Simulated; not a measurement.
# Charge state +1 of V_B in BP (F-43m), part 2 of 2

One charge state (+1) of a vacancy in BP (F-43m), run in a cell of 54 host atoms with 1 B taken out.

Plane-wave PAW DFT, r2SCAN; relaxation and single points of a defect supercell at fixed charge in a uniform background.

So far: The structure; Geometry, r2SCAN.

**3. Single point on the relaxed structure**

Level of this step: plane-wave PAW DFT, r2SCAN; single point of a charged defect supercell on the structure relaxed with r2SCAN; PAW set soft_1.

This run also reports how far each state near the gap is spread, and the spin density at the nuclei.

File qp1_M2.point/input.yaml:

```yaml
crystal:
  checkpoint: "../qp1_M2.relax.run"
  host: checkpoint
total_charge: 1
basis:
  ecutwfc: 500
  xc_grid: 2
hamiltonian:
  xc: r2scan
  pseudopotentials: { kind: paw, paw: { folder: soft_1 } }
kpoints:
  mp_grid: { grid: [2, 2, 2], shift: [0.5, 0.5, 0.5] }
magnetization:
  spin_polarized: true
  initial_magnetization: 2
  spin_locking: { lock_magnetization: hard }
scf:
  occupations: { method: fixed }
  max_iter: 80
output:
  forces: true
  eigenvalues: true
  charged_corrections:
    epsilon: 9.31
    static_epsilon: 9.42
    defect_position: [0.666667, 0.333333, 0.666667]
  eigenstates: { localisation: true }
  populations: true
  efg: {}
checkpoint:
  read: "../qp1_M2.relax.run"
  write: "../qp1_M2.point.run"
  compress: false
  write_wavefunctions: false
  write_every: 100000
```

Started as:

```
dft run input.yaml --threads 4 --pin off --max-ram 7536MiB --backend cpu --events-out ev --progress --plain --runs-dir out
```

Numbers of over 12 decimals in the logs are rounded to 6 here.

The log of the run:

```text
[...]
crystal.checkpoint: the structure is that of <dir>, a `relax` run, at its step 5: its result, under r2scan at a charge of 1 e; 53 atoms read, 0 with a starting moment; crystal.structure_sha256 for this input is
[...]
Crystal: 53 atoms, lattice volume = 630.129 Å³
Basis set: ecut = 500 eV, 16049 PW (Γ), exchange–correlation on 144×144×144 points (8 copies of the dense FFT grid, shifted against one another)
Bands: 160, of which v1, the nominal top of the filled ones, is band 106 counted from 1 (105 counted from 0)
Symmetry: 1 space group operations
[...]
k-points: 4 of 8 (time reversal used)
[...]
Stability of the state it starts from, as read at its close in the collinear treatment: not read, because the mixer in use, unlike msr1, does not test its closes by its own steps (another_mixer); its run was given moments
Starting moments: Σ|m| = 2 μB on 53 of 53 sites; this step starts from the density that it was given
[...]
SCF iter   1: F=—  HF=-24598.793332 eV  |F-HF|=—  |Δ(HF+E_count)|=         —  Δρ=5.41e-7 (↑5.41e-7 ↓5.31e-7)  dr2=5.82e-9  dr2_τ=2.76e-11  dr2_m=3.91e-11  M=2.000 μB ∫|m|=2.157 μB  β_m=1.20  ethr=8.70e-12  ⟨swp⟩=3.8  Hψ=3008  notcnv=0
[...]
SCF iter   2: F=-24598.793332 eV  HF=-24598.793332 eV  |F-HF|=2.50e-9  |Δ(HF+E_count)|=   2.00e-9  Δρ=4.11e-7 (↑4.11e-7 ↓4.08e-7)  dr2=3.43e-9  dr2_τ=1.52e-11  dr2_m=7.69e-12  M=2.000 μB ∫|m|=2.157 μB  ethr=2.75e-12  ⟨swp⟩=2.0  Hψ=2158  notcnv=0
SCF 1 converged in 2 iterations: F = -24598.793332 eV  dr2 = 3.43e-9
[...]
this state was not tested for a lower state beside it, because the mixer in use, unlike msr1, does not test its closes by its own steps (another_mixer; see scf.mixing.algorithm and scf.lower_state_search)
SCF converged after 2 iterations
Magnetization: 2.0000 μB (107.0000 up, 105.0000 down)
Absolute magnetization: 2.1609 μB (∫|ρ↑−ρ↓|, with the PAW one-centre terms)
[...]
Per-site moments (μB) at R_I (Å): [(0.000617567, 0.808240), (0.014776, 0.806890), (0.000439469, 0.808719), [... 50 left out ...]
Free energy (F): -24598.793332 eV
[...]
Internal energy: -24598.793332 eV  (E = F + TS)
E sigma→0 (E₀):  -24598.793332 eV
Fermi energy:    9.070592 (↑ 9.442796, ↓ 8.509451) eV
[...]
--- Forces (eV/Å), atoms counted from 1 ---
  atom   1  B     -0.00076868    -0.00397191     0.00228453
  atom   2  P     -0.00079153     0.00134778    -0.00108622
  [... 2 atoms left out ...]
  atom   5  B      0.00227253    -0.00392633     0.00415493
  [... 3 atoms left out ...]
  atom   9  B      0.00293066    -0.00027772    -0.00158504
  [... 12 atoms left out ...]
  atom  22  P      0.00044814     0.00198353     0.00212269
  [... 1 atom left out ...]
  atom  24  P     -0.00279009    -0.00203221     0.01049123
  atom  25  B      0.00037232     0.00207430    -0.00321678
  [... 2 atoms left out ...]
  atom  28  P      0.00717872    -0.00416678     0.00290764
  atom  29  B     -0.00535412     0.00264614     0.00019717
  [... 7 atoms left out ...]
  atom  37  B     -0.00293446     0.00004823    -0.00116620
  [... 2 atoms left out ...]
  atom  40  P     -0.00626375     0.00417434     0.00036821
  atom  41  B      0.00257958    -0.00103043    -0.00086380
  [... 12 atoms left out ...]
  max |Σ_I F_I| component: 4.93e-3 eV/Å
--- PAW observables at the nuclei: V_zz in 10²¹ V/m², potentials from the cell's mean, atoms counted from 1 ---
  [... 8 lines on atoms farther from the defect left out ...]
  atom   5  B  V_zz =    +0.330894   η = 0.1892   by run symmetry: allowed
            electrostatic potential = -325.504324 V   contact ρ = 485.135247 e/Å³   contact ρ_s (e/Å³): all electrons +0.041877, valence +0.046276
  [... 6 lines on atoms farther from the defect left out ...]
  atom   9  B  V_zz =    +0.441429   η = 0.2524   by run symmetry: allowed
[...]
atom  22  P  V_zz =    +1.925364   η = 0.1510   by run symmetry: allowed
[...]
atom  24  P  V_zz =    +7.046245   η = 0.0243   by run symmetry: allowed
[...]
atom  25  B  V_zz =    +0.469639   η = 0.2402   by run symmetry: allowed
[...]
atom  28  P  V_zz =    +5.143601   η = 0.0813   by run symmetry: allowed
[...]
atom  29  B  V_zz =    +0.213552   η = 0.1652   by run symmetry: allowed
[...]
atom  37  B  V_zz =    +0.439734   η = 0.2237   by run symmetry: allowed
[...]
atom  40  P  V_zz =    +5.644912   η = 0.0700   by run symmetry: allowed
[...]
atom  41  B  V_zz =    +0.201888   η = 0.1078   by run symmetry: allowed
[...]
--- Charged-cell corrections in eV (Makov–Payne, q = +1.000 e, ε = 9.310 of the electrons, 9.420 with the ions) ---
[...]
E_corr1          = +0.260537  (monopole, q²α_M/2εL)
  F Makov-Payne    = n/a  (the rows are of the electrons' constant alone; dft place-levels tells what screens the charge)
[...]
--- Band table (eV; the first three rows and the last of 8) ---
[...]
[... further k-points left out ...]
--- Löwdin populations: 53 sites ---
  site symbol       q [e]    m [muB]
     0      B      3.6259     0.0007
     1      P      4.2700     0.0324
  [... 2 atoms left out ...]
     4      B      3.6146     0.0071
  [... 3 atoms left out ...]
     8      B      3.6085    -0.0060
  [... 12 atoms left out ...]
    21      P      4.4998     0.5647
  [... 1 atom left out ...]
    23      P      4.4168     0.2320
    24      B      3.6096    -0.0005
  [... 2 atoms left out ...]
    27      P      4.4451     0.3810
    28      B      3.6164     0.0125
  [... 7 atoms left out ...]
    36      B      3.6113     0.0029
  [... 2 atoms left out ...]
    39      P      4.4385     0.3434
    40      B      3.6171     0.0135
  [... 12 atoms left out ...]
  spilling = 0.008336 (of n_electrons = 212.000000)
```

The job ended after 55 s (4 threads of Arm Neoverse V1, shared host; peak memory 2.9 GiB).

From eigenstates.tsv, first k-point; energies on the run's zero. The participation number counts the atoms that a state is spread over, of 53; bands count from 0.

| spin | band | energy (eV) | occupation | participation | largest share on | share |
| --- | --- | --- | --- | --- | --- | --- |
| down | 99 | 7.505 | 1.00 | 46.2 | B50 | 0.03 |
| down | 100 | 7.749 | 1.00 | 45.7 | P42 | 0.03 |
| down | 101 | 7.757 | 1.00 | 45.3 | P46 | 0.04 |
| down | 102 | 7.857 | 1.00 | 43.9 | P47 | 0.04 |
| down | 103 | 8.502 | 1.00 | 42.2 | P24 | 0.05 |
| down | 104 | 8.509 | 1.00 | 42.8 | P28 | 0.04 |
| down | 105 | 9.636 | 0.00 | 6.0 | P22 | 0.38 |
| down | 106 | 9.953 | 0.00 | 9.8 | P24 | 0.26 |
| down | 107 | 10.043 | 0.00 | 8.5 | P28 | 0.26 |
| down | 108 | 11.024 | 0.00 | 50.7 | P24 | 0.03 |
| down | 109 | 11.032 | 0.00 | 51.0 | P44 | 0.03 |
| up | 101 | 7.714 | 1.00 | 44.4 | P46 | 0.04 |
| up | 102 | 7.756 | 1.00 | 39.2 | P22 | 0.05 |
| up | 103 | 8.385 | 1.00 | 36.8 | P28 | 0.07 |
| up | 104 | 8.405 | 1.00 | 37.5 | P24 | 0.07 |
| up | 105 | 8.741 | 1.00 | 8.5 | P22 | 0.31 |
| up | 106 | 9.443 | 1.00 | 12.1 | P28 | 0.21 |
| up | 107 | 9.523 | 0.00 | 11.4 | P24 | 0.25 |
| up | 108 | 10.986 | 0.00 | 51.8 | P49 | 0.03 |
| up | 109 | 10.988 | 0.00 | 51.7 | P44 | 0.03 |
| up | 110 | 10.989 | 0.00 | 51.6 | P8 | 0.03 |
| up | 111 | 11.284 | 0.00 | 48.6 | P6 | 0.03 |

Under r2SCAN at the first k-point of a 2×2×2 shifted mesh, the highest filled state is spin up, spread over 12 of 53 atoms, and the lowest empty one, 0.08 eV above it, is spin up, spread over 11 of 53 atoms.

Löwdin populations of the atoms near the centre, and their excess over far atoms of the same element, which can also hold differences between inequivalent host sites (the log counts sites from 0):

| atom | distance from the centre (Å) | electrons | excess |
| --- | --- | --- | --- |
| P22 | 2.01 | 4.500 | 0.227 |
| P40 | 2.04 | 4.438 | 0.166 |
| P24 | 2.04 | 4.417 | 0.144 |
| P28 | 2.05 | 4.445 | 0.173 |
| B37 | 3.18 | 3.611 | -0.014 |
| B25 | 3.19 | 3.610 | -0.016 |
| B5 | 3.19 | 3.615 | -0.011 |
| B41 | 3.20 | 3.617 | -0.008 |

The largest moments in the atoms' spheres: P22 0.19, P28 0.13, P40 0.12, P24 0.08, P34 0.03, P4 0.03 μB.

Isotropic hyperfine couplings from the contact spin densities (Fermi contact term with core polarisation, no dipolar part), the largest:

| atom | isotope | distance from the centre (Å) | contact spin density (e/Å³) | A (MHz) |
| --- | --- | --- | --- | --- |
| P22 | 31P | 2.01 | 2.97 | 399.2 |
| P28 | 31P | 2.05 | 1.95 | 262.2 |
| P40 | 31P | 2.04 | 1.80 | 241.0 |
| P24 | 31P | 2.04 | 1.33 | 178.7 |
| P34 | 31P | 4.93 | 0.600 | 80.5 |
| P4 | 31P | 4.93 | 0.586 | 78.7 |
| P20 | 31P | 4.93 | 0.545 | 73.1 |
| P16 | 31P | 4.94 | 0.535 | 71.8 |
| P32 | 31P | 4.94 | 0.519 | 69.6 |
| P2 | 31P | 4.95 | 0.514 | 68.9 |

From the caveats of place-levels on the r2SCAN run of this state at a 2×2×2 shifted mesh, each cut to its opening words:

- charge +1 (2 μB): it parts from the run at its places by a charge that spreads by about 1.4 Å along one vector (1.4 Å or more is wide), by its potential at epsilon 9.31, taken [...]
- charge +1 (2 μB): its alignment with the host at atomic sites is doubtful: the mean over the far sites moves by -0.1594 eV from their farther parts to their nearer, more than [...]
- charge +1 (2 μB): its moments are held at its close (magnetization.spin_locking), by a field of 0.155 eV a Bohr magneton, and its energy and levels are of the state that this [...]
- charge +1 (2 μB): filled levels lie above empty ones at the fixed electron count
- charge +1 (2 μB): flagged: stability check not made

**4. Outcome**

| Property | Result |
| --- | --- |
| charge | +1 |
| total moment | 2.00 μB, locked in the input |
| energy over the lowest state of this charge, uncorrected | 0.48 eV |
| energy gained in the first finished relaxation of this state as set up | 1.35 eV, from the randomly displaced start |
| largest displacement from the ideal sites | 0.08 Å |
| atoms nearest to the centre | P 2.01, P 2.04, P 2.04, P 2.05, B 3.18, B 3.19, B 3.19, B 3.20, B 3.20, B 3.20, B 3.20, B 3.20, B 3.21, B 3.21 Å |
| correction by place-levels, image charge and alignment (r2SCAN) | -0.07 eV |
| highest filled state at the first k-point | spin up, spread over 12 of 53 atoms |
| lowest empty state at the first k-point | 0.08 eV above it, spin up, spread over 11 of 53 atoms |
| largest contact hyperfine coupling | 399 MHz (31P, P22) |

At charge +1 the cell relaxes by 1.35 eV from its start (a figure that depends in part on that start) in its first finished relaxation; after the last one (r2SCAN) atoms stand up to 0.08 Å from the ideal sites; at the first k-point the highest filled state is spread over 12 of 53 atoms and the lowest empty one lies 0.08 eV above it. place-levels (r2SCAN) holds charge +1 at 0 μB (lowest) and 2 μB (0.49 eV over the lowest), and puts (+1/0) at 0.25 eV above the valence top, with a gap of 1.41 eV. Another run of this charge, with another spin or start, lies 0.48 eV lower under r2SCAN at a 2×2×2 shifted mesh, so this is not the ground state. The energy fell by 1.345 eV from the randomly displaced start; against the sites as typed, P24 ends farthest off, by 0.08 Å, once the mean shift is taken out. Keep in mind: r2SCAN makes the gap too small and tends to spread out bound carriers.

[Logs are printed without paths, hosts, clocks, repeated set-up lines and the standing remarks that a program may print on its own settings, such as how far it seeks lower states.]

[Hosts, paths, dates, database ids (printed as entryN), source tags and the programs' standing remarks are cut or masked in the printed files.]

[A defect's name tells the site on which it was built; relaxed atoms can leave that site.]

[For some hosts the program warned that the k-mesh of the response run may be too coarse for force constants and the static dielectric constant; such warnings are not shown here.]
